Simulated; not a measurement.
# G0W0 on several functionals: CaS (Oldhamite), part 2 of 2

One-shot GW is not self-consistent; how far does the start matter for CaS (Oldhamite)?

G0W0 on several functionals, plane waves, PAW. Known limits of the many-body steps: not at the basis limit.

So far. Step 2 (G0W0 on LDA): The gap on the mesh goes from 2.14 eV to 3.99 eV, a correction of +1.85 eV. Between the two edge states, bare exchange in place of the xc potential would open the gap by 7.84 eV, and correlation takes back 5.99 eV.

The database entry behind the starting cell differs from later determinations by our own check (0.1 to 0.3 % short, probably kX units), so it need not match the best structure at ambient conditions.

In doubt: masses and optical values from hybrid runs of this build are listed as unsure (step 4), which bears on the screening that GW takes from such a start.

**3. G0W0 on PBE**

One-shot GW remembers its start. Another functional's orbitals and levels show by how much.

This step: G0W0 on PBE, plane waves, PAW; PAW set soft_1.

Contents of input.yaml:

```yaml
crystal:
  lattice:
    - [0.0, 2.843, 2.843]
    - [2.843, 0.0, 2.843]
    - [2.843, 2.843, 0.0]
  atoms:
    - { symbol: Ca, position: [0.0, 0.0, 0.0] }
    - { symbol: S, position: [0.5, 0.5, 0.5] }
kpoints:
  mp_grid: { grid: [6, 6, 6] }
hamiltonian:
  xc: pbe
  pseudopotentials: { kind: paw, paw: { folder: soft_1 } }
scf:
  occupations: { method: fixed }
gw:
  n_empty_bands: 137
  ecut_chi: 120
  qp_bands: [v2, c2]
  qp_kpoints: band_edges
  screening: { model: contour_deformation }
```

Launch:

```bash
$ dft run input.yaml --threads 24 --pin off --max-ram 82944MiB --backend cuda --events-out ev --progress --plain --runs-dir out --devices 1 --max-vram 78GiB
```

Numbers of over 12 decimals in the logs are rounded to 6 here.

The program printed:

```text
GPUs: using 1 of 1 available (devices: 1).
[...]
GPU FFT provider: cuFFT
GPU libraries: cuBLAS 13.8.1, cuFFT 12.4.0, cuSOLVER 12.3.2
[...]
Crystal: 2 atoms, lattice volume = 45.958 Å³
Basis set: ecut = 420 eV, 893 PW (Γ)
Bands: 12, of which v1, the nominal top of the filled ones, is band 8 counted from 1 (7 counted from 0)
Symmetry: 48 space group operations
[...]
k-points: 16 of 216
[...]
GPU buffer pool allocated for 19683 grid points (all kernels)
[...]
SCF iter   1: F=—  HF=-2723.533060 eV  |F-HF|=—  |Δ(HF+E_count)|=         —  Δρ=3.62e-2  dr2=8.05e-1  ethr=3.10e-3  ⟨swp⟩=4.2  Hψ=1094  notcnv=0  defer=10
[...]
SCF iter   7: F=-2723.262121 eV  HF=-2723.262121 eV  |F-HF|=1.56e-8  |Δ(HF+E_count)|=   3.50e-7  Δρ=5.00e-6  dr2=1.74e-8  ethr=6.25e-10  ⟨swp⟩=4.2  Hψ=1221  notcnv=0
SCF 1 converged in 7 iterations: F = -2723.262121 eV  dr2 = 1.74e-8
[...]
NSCF: frozen V_eff on 16 k-points, pencils in batches of 32, up to order 48
[...]
NSCF: frozen V_eff on 16 k-points
G₀W₀ screening: q 1/16
[... further progress lines ...]
[...]
SCF converged after 7 iterations
Free energy (F): -2723.262121 eV
[...]
Internal energy: -2723.262121 eV  (E = F + TS)
E sigma→0 (E₀):  -2723.262121 eV
Fermi energy:    6.033850 eV
[...]
--- Band table (eV; the first three rows and the last of 16) ---
  k-point 0: bands = [... 4 lower, -5.3019, 6.0338, 6.0338, 6.0338, 10.1955, 10.1955, 10.1955, 10.2170]
  k-point 1: bands = [... 4 lower, -5.1150, 4.9879, 5.6647, 5.6647, 10.2108, 10.5855, 10.5855, 11.4424]
  k-point 2: bands = [... 4 lower, -4.7095, 3.5364, 5.1018, 5.1018, 10.5744, 11.5183, 11.5183, 12.7268]
  k-point 15: bands = [... 4 lower, -4.5869, 3.9666, 4.6238, 4.6470, 9.7036, 11.9419, 11.9484, 12.5720]
[...]
0     7      6.0338   -18.0714     1.9731   -15.1804  0.7664     5.1046     5.1160  root
     0     8      6.0338   -18.0714     1.9731   -15.1804  0.7664     5.1046     5.1160  root
     0     9     10.1955    -6.6373    -4.7846   -12.7104  0.7876    11.5115    11.4840  root
     0    10     10.1955    -6.6373    -4.7846   -12.7104  0.7876    11.5115    11.4840  root
     1     7      5.6647   -17.6912     2.0070   -14.7916  0.7639     4.7607     4.7722  root
     1     8      5.6647   -17.6912     2.0070   -14.7916  0.7639     4.7607     4.7722  root
     1     9     10.2108    -6.4166    -4.5577   -12.0129  0.7919    11.2659    11.2494  root
     1    10     10.5855    -6.8477    -4.9544   -13.1628  0.7824    11.9795    11.9462  root
[...]
15     7      4.6238   -17.0991     2.3913   -13.6784  0.7561     3.5750     3.5944  root
    15     8      4.6470   -17.2908     2.3937   -13.8980  0.7533     3.6295     3.6479  root
    15     9      9.7036    -6.6787    -4.3404   -11.9905  0.7917    10.6887    10.6750  root
    15    10     11.9419    -7.9904    -5.0409   -14.4947  0.7800    13.4440    13.4052  root
```

The job ended after 4.2 s (1 × NVIDIA GB200 (shared by 2 runs) with 24 threads of Arm Neoverse V2, shared host; peak memory 1.2 GiB).

Numbers from this step:

```
bands summed                                 : 145
RPA ε∞ on this mesh (eigenvalues)            : 4.705, 4.705, 4.705
plane waves in the screening matrix          : 137
q-points in the mesh                         : 216
G0W0 gap on the mesh                         : 4.077 eV
k of the valence top                         : 0, 0, 0
k of the conduction bottom                   : 0, -0.5, -0.5
starting gap on the mesh                     : 2.350 eV
Z at the valence top                         : 0.7664
Z at the conduction bottom                   : 0.8054
least direct G0W0 gap on the computed points : 4.980 eV
```

Against the run with 6×6×6 mesh, 137 empty bands, screening to 120 eV, PAW set soft_1 files on LDA, the gap moves by +0.09 eV, while the start moved by +0.21 eV.

**4. G0W0 on HSE06**

This step: G0W0 on HSE06, plane waves, PAW; PAW set soft_1.

Edit input.yaml of step 3 so:

```diff
@@ -11,3 +11,3 @@
 hamiltonian:
-  xc: pbe
+  xc: hse06
   pseudopotentials: { kind: paw, paw: { folder: soft_1 } }
```

The program printed:

```text
GPUs: using 1 of 1 available (devices: 1).
[...]
davidson cushion auto → on  (no smearing: the cushion is to keep the highest requested band from converging to the state above it; pin scf.eigensolver.cushion to override)
[...]
Crystal: 2 atoms, lattice volume = 45.958 Å³
Basis set: ecut = 420 eV, 893 PW (Γ)
Bands: 12, of which v1, the nominal top of the filled ones, is band 8 counted from 1 (7 counted from 0)
Symmetry: 48 space group operations
[...]
k-points: 16 of 216
[...]
1     8      5.0278   -17.7740     1.7984   -15.4410  0.7959     4.4904     4.4932  root
     1     9     10.7935    -5.9769    -4.0936   -10.6905  0.8241    11.4174    11.4136  root
     1    10     11.3190    -6.3809    -4.4068   -11.6736  0.8165    12.2138    12.2049  root
[...]
14     7      3.5942   -17.1608     2.1910   -14.3750  0.7864     2.9949     2.9993  root
    14     8      4.0566   -17.4544     2.0676   -14.8254  0.7886     3.4915     3.4952  root
    14     9     11.6087    -6.4825    -4.3073   -11.5135  0.8134    12.3386    12.3324  root
    14    10     11.7714    -6.4492    -4.4184   -11.6362  0.8115    12.5472    12.5399  root
```

Run time: 8.3 s. Hardware: 1 × NVIDIA GB200 (shared by 2 runs) with 24 threads; peak memory 1.3 GiB.

This step gave:

```
bands summed                                 : 145
RPA ε∞ on this mesh (eigenvalues)            : 3.835, 3.835, 3.835
plane waves in the screening matrix          : 137
G0W0 gap on the mesh                         : 4.497 eV
k of the valence top                         : 0, 0, 0
k of the conduction bottom                   : 0, -0.5, -0.5
starting gap on the mesh                     : 3.398 eV
least direct G0W0 gap on the computed points : 5.449 eV
```

Against the run with 6×6×6 mesh, 137 empty bands, screening to 120 eV, PAW set soft_1 files on PBE, the gap moves by +0.42 eV, while the start moved by +1.05 eV.

**5. Side by side**

All on the 6×6×6 mesh with 137 empty bands and screening to 120 eV. Times are wall times on 1 × NVIDIA GB200 (shared by 2 runs) with 24 threads of Arm Neoverse V2, shared host, good to a factor of about two.

| start | starting gap (eV) | shift (eV) | G0W0 gap (eV) | RPA ε∞ (harmonic mean) | Z (valence, conduction) | time |
| --- | --- | --- | --- | --- | --- | --- |
| LDA | 2.14 | +1.85 | 3.99 | 5.02 | 0.76, 0.80 | 3.5 s |
| PBE | 2.35 | +1.73 | 4.08 | 4.71 | 0.77, 0.81 | 4.2 s |
| HSE06 | 3.40 | +1.10 | 4.50 | 3.83 | 0.80, 0.83 | 8.3 s |

How the two edges are built up, in eV (the quasiparticle level is the starting level plus Σx plus Σc less Vxc):

```csv
run,edge,start,Σx,Σc,Vxc,Z,QP
LDA,valence top,5.80,-18.02,1.92,-15.33,0.76,5.03
LDA,conduction bottom,7.94,-5.75,-4.07,-10.89,0.80,9.02
PBE,valence top,6.03,-18.07,1.97,-15.18,0.77,5.12
PBE,conduction bottom,8.38,-5.73,-3.96,-10.50,0.81,9.19
HSE06,valence top,5.40,-18.11,1.76,-15.80,0.80,4.86
HSE06,conduction bottom,8.80,-5.34,-3.66,-9.55,0.83,9.35
```

For a hybrid start, Vxc holds its share of exact exchange.

**6. What came out**

```json
{
  "G0W0@LDA": "3.99 eV (start 2.14 eV)",
  "G0W0@PBE": "4.08 eV (start 2.35 eV)",
  "G0W0@HSE06": "4.50 eV (start 3.40 eV)",
  "known limits": "not at the basis limit"
}
```

What this shows: The starting gaps span 1.26 eV and the G0W0 gaps 0.51 eV. Between LDA and HSE06, 0.51 eV of the 1.26 eV survives, 40 %. HSE06 screens less than LDA (ε∞ 3.83 against 5.02). Of the 0.51 eV by which its G0W0 gap is higher, the correlation part gives +0.57 eV, and exchange with the one-particle terms, which follow the orbitals, −0.06 eV. The smallest correction, +1.10 eV, is on HSE06, the start nearest to reproducing itself. Bands and cutoff are finite, so the gap is not at the basis limit. The miss can reach some tenths of an eV and take either sign; the mesh is an error of its own.

[Paths, hosts, dates, memory and timing lines, banners, echoed tables and standing remarks are left out of the program output.]

[Logs are printed without paths, hosts, clocks, repeated set-up lines and the standing remarks that a program may print on its own settings, such as how far it seeks lower states.]

[Runs of the session that timed out or met a known fault of the program may be left out.]

[Cells called generated may have been cut or substituted from an entry of the Crystallography Open Database or the Materials Project.]

[Hosts, paths, dates, database ids (printed as entryN), source tags and the programs' standing remarks are cut or masked in the printed files.]
